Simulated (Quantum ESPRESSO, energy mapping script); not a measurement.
# Spin model of CrPdO2 from collinear orders, part 2 of 2

How strongly do the moments of CrPdO2 couple under PBE+U (3.5 eV), QE, GBRV? The plan is to run several orders and fit a Heisenberg model.

PBE with U = 3.5 eV on Cr d, ortho-atomic projectors; plane waves, U on orthogonalised atomic orbitals unless named otherwise, collinear spin, no spin–orbit coupling.

So far. Step 4 (Parallel start in cell B (8 atoms)): The run ends ferromagnetic. For each magnetic atom its energy differs from the parallel run of the first cell by 0.03 meV, an error that one common reference would have brought in. Step 5 (Run 4 (compensated +−; cell B, 8 atoms)): The run ends antiferromagnetic, 9.29 meV a magnetic atom below the parallel order of its cell (energies taken at zero occupation width, not the printed F).

### 6. Order 5: parallel, cell C of 8 atoms

Level of this step: PBE with U = 3.5 eV on Cr d, ortho-atomic projectors, GBRV potentials (Quantum ESPRESSO).

A new cell needs its own zero of energy.

This run holds the same structure in another cell (b 5.099 → 2.944 Å, c 6.255 → 12.158 Å, α 97.8 → 83.0°, β 103.6 → 83.0°, γ 90.0 → 60.0°).

Contents of pw.in:

```
&control
  calculation = 'scf'
  prefix = 'pw'
  outdir = './tmp/'
  pseudo_dir = './pseudo/'
  verbosity = 'low'
/
&system
  ibrav = 0
  nat = 8
  ntyp = 3
  ecutwfc = 45
  ecutrho = 360
  nbnd = 64
  occupations = 'smearing'
  smearing = 'fd'
  degauss = 0.00367493
  nspin = 2
  starting_magnetization(1) = 0.2143
/
&electrons
  conv_thr = 2.0e-08
  electron_maxstep = 120
  mixing_beta = 0.3
  mixing_mode = 'plain'
/
ATOMIC_SPECIES
  Cr 51.9961 Cr.upf
  Pd 106.4200 Pd.upf
  O 15.9990 O.upf
CELL_PARAMETERS angstrom
  1.47205629 -2.54967629 0.00000000
  2.94411258 0.00000000 0.00000000
  1.47205629 -0.84989210 12.03879528
ATOMIC_POSITIONS crystal
  Cr 0.75000000 0.75000000 0.75000000
  Cr 0.25000000 0.25000000 0.25000000
  Pd 0.00000000 0.00000000 0.00000000
  Pd 0.50000000 0.50000000 0.50000000
  O 0.55566295 0.55566295 0.33301114
  O 0.05566296 0.05566296 0.83301114
  O 0.94433705 0.94433705 0.16698886
  O 0.44433704 0.44433704 0.66698886
K_POINTS automatic
  12 12 12 0 0 0
HUBBARD {ortho-atomic}
U Cr-3d 3.5
```

On the command line:

```sh
OMP_NUM_THREADS=1 mpirun -n 8 pw.x -nk 8 -in pw.in > pw.out
```

The log of the run:

```text
[banner, memory and clock lines left out]
Program PWSCF v.7.5 starts
[...]
unit-cell volume          =     609.8445 (a.u.)^3
     number of atoms/cell      =            8
[...]
number of electrons       =        84.00
     number of Kohn-Sham states=           64
     kinetic-energy cutoff     =      45.0000  Ry
     charge density cutoff     =     360.0000  Ry
[...]
The total energy is F=E-TS. E is the sum of the following terms:
     one-electron contribution =    -319.11689355 Ry
     hartree contribution      =     212.13636282 Ry
     xc contribution           =    -137.17442907 Ry
     ewald contribution        =    -633.62375604 Ry
     Hubbard energy            =       0.24587900 Ry
     total magnetization       =     5.78 Bohr mag/cell
     absolute magnetization    =     6.39 Bohr mag/cell
     convergence has been achieved in  20 iterations
[key lines of the parts left out:]
!    total energy              =    -877.53383887 Ry
the Fermi energy is    13.3016 ev
```

Wall time 4.9 min (8 MPI ranks of Arm Neoverse V2, shared host); peak memory 2.4 GiB.

The run ends ferromagnetic. For each magnetic atom its energy differs from the parallel run of the first cell by -0.56 meV, an error that one common reference would have brought in.

### 7. Order 6: compensated +−, cell C of 8 atoms

This order reverses 0 of the 6 neighbours at 2.94 Å and 6 of the 6 neighbours at 6.25 Å, counted for an average magnetic atom.

Edit pw.in of step 6 so:

```diff
@@ -10,6 +10,6 @@
   nat = 8
-  ntyp = 3
+  ntyp = 4
   ecutwfc = 45
   ecutrho = 360
-  nbnd = 64
+  nbnd = 61
   occupations = 'smearing'
@@ -19,2 +19,3 @@
   starting_magnetization(1) = 0.2143
+  starting_magnetization(2) = -0.2143
 /
@@ -27,3 +28,4 @@
 ATOMIC_SPECIES
-  Cr 51.9961 Cr.upf
+  Cr1 51.9961 Cr.upf
+  Cr2 51.9961 Cr.upf
   Pd 106.4200 Pd.upf
@@ -35,4 +37,4 @@
 ATOMIC_POSITIONS crystal
-  Cr 0.75000000 0.75000000 0.75000000
-  Cr 0.25000000 0.25000000 0.25000000
+  Cr1 0.75000000 0.75000000 0.75000000
+  Cr2 0.25000000 0.25000000 0.25000000
   Pd 0.00000000 0.00000000 0.00000000
@@ -46,2 +48,3 @@
 HUBBARD {ortho-atomic}
-U Cr-3d 3.5
+U Cr1-3d 3.5
+U Cr2-3d 3.5
```

The log of the run:

```text
[banner, memory and clock lines left out]
Program PWSCF v.7.5 starts
[...]
unit-cell volume          =     609.8445 (a.u.)^3
     number of atoms/cell      =            8
[...]
number of electrons       =        84.00
     number of Kohn-Sham states=           61
     kinetic-energy cutoff     =      45.0000  Ry
     charge density cutoff     =     360.0000  Ry
[...]
The total energy is F=E-TS. E is the sum of the following terms:
     one-electron contribution =    -319.10875613 Ry
     hartree contribution      =     212.12688780 Ry
     xc contribution           =    -137.17263356 Ry
     ewald contribution        =    -633.62375604 Ry
     Hubbard energy            =       0.24603596 Ry
     total magnetization       =    -0.00 Bohr mag/cell
     absolute magnetization    =     6.28 Bohr mag/cell
     convergence has been achieved in  19 iterations
[key lines of the parts left out:]
!    total energy              =    -877.53350818 Ry
the Fermi energy is    13.3026 ev
```

Elapsed: 4.6 min, on 8 MPI ranks; peak memory 2.4 GiB.

The run ends antiferromagnetic, 3.22 meV a magnetic atom above the parallel order of its cell (energies taken at zero occupation width, not the printed F).

### 8. Mapping onto a Heisenberg model

Each energy difference is a sum of couplings weighted by the pairs that the order reverses. A few near shells are fitted to the differences by least squares. Energies are those extrapolated to zero occupation width, not the free energies F.

The orders that converged (zero: parallel moments in the same cell):

| order | atoms | energy (meV a magnetic atom) | moments (μB) | moments kept as typed | opposed neighbours at 2.94, 6.25 Å |
| --- | --- | --- | --- | --- | --- |
| parallel in cell A | 8 | 0.00 | 2.47 | yes | 0, 0 |
| compensated +− in cell A | 8 | -7.81 | 2.44 | yes | 4, 4 |
| parallel in cell B | 8 | 0.00 | 2.47 | yes | 0, 0 |
| compensated +− in cell B | 8 | -9.29 | 2.44 | yes | 4, 2 |
| parallel in cell C | 8 | 0.00 | 2.47 | yes | 0, 0 |
| compensated +− in cell C | 8 | 3.22 | 2.47 | yes | 0, 6 |

Fitted to E = −Σ J e·e over ordered pairs of unit vectors (J > 0 favours parallel moments):

| pair | distance (Å) | neighbours | J (meV) |
| --- | --- | --- | --- |
| Cr–Cr | 2.94 | 6 | -1.27 |
| Cr–Cr | 6.25 | 6 | 0.273 |

These orders cannot tell some unfitted shells from fitted ones: the value at 2.94 Å holds J(2.94) + J(5.10) + 2 J(7.79) and the value at 6.25 Å holds J(6.25) + 2 J(7.51); other unfitted shells add to the values wholly or in part. No temperature is drawn.

Adding the shell at 6.91 Å gives -1.3, 0.29 and -0.026 meV, an exact solve that tests nothing.

The script's first fit took in one more shell; these couplings were computed anew from the same energies.

### 9. Summary of results

* lowest order tried: compensated +− in cell B
* largest fitted value (a combination of shells), Cr–Cr at 2.94 Å: -1.27 meV

Of the orders tried, CrPdO2 prefers the order “compensated +− in cell B” under PBE+U (3.5 eV), QE, GBRV, with 4 of 6 neighbours at 2.94 Å and 2 of 6 neighbours at 6.25 Å opposed. Orders that were not tried, spirals among them, may lie lower. The largest fitted value is -1.3 meV, at 2.94 Å. It is a combination of shells that these orders cannot split, so neither its size nor its sign can be laid on that pair alone. The orders also reverse pairs at 5.10 and 6.91 Å, which are not fitted, so the fitted values hold their part too. No fitted order reverses the pairs at 5.89 Å, so their coupling is unknown and is set to zero in the model. With 3 differences for 2 couplings the fit misses by 0.19 meV at most, a small part of the spread. Taking in the shell at 6.91 Å as well gives -1.3, 0.29 and -0.026 meV. The shorter fit, which has an equation to spare, is the one used. In the fitted orders moments change by up to 1.3 % against the parallel run of the same cell, so their size stays put. Every order is gapless on its mesh at this level. In a metal exchange reaches farther, and a short model of fixed moments is less apt; where the compound is in fact an insulator, these couplings come from a wrongly metallic state. With a near shell that the orders cannot separate, no temperature is given.

[Logs and program files are shortened in this print: banners, set-up blocks, solver, clock and traceback lines can be left out without a mark of their own.]

[Logs are printed without paths, hosts, clocks, repeated set-up lines and the standing remarks that a program may print on its own settings, such as how far it seeks lower states.]

[Hosts, paths, dates, database ids (printed as entryN), source tags and the programs' standing remarks are cut or masked in the printed files.]

[Where a cell is said to come from a database of computed structures, the database is the Materials Project.]
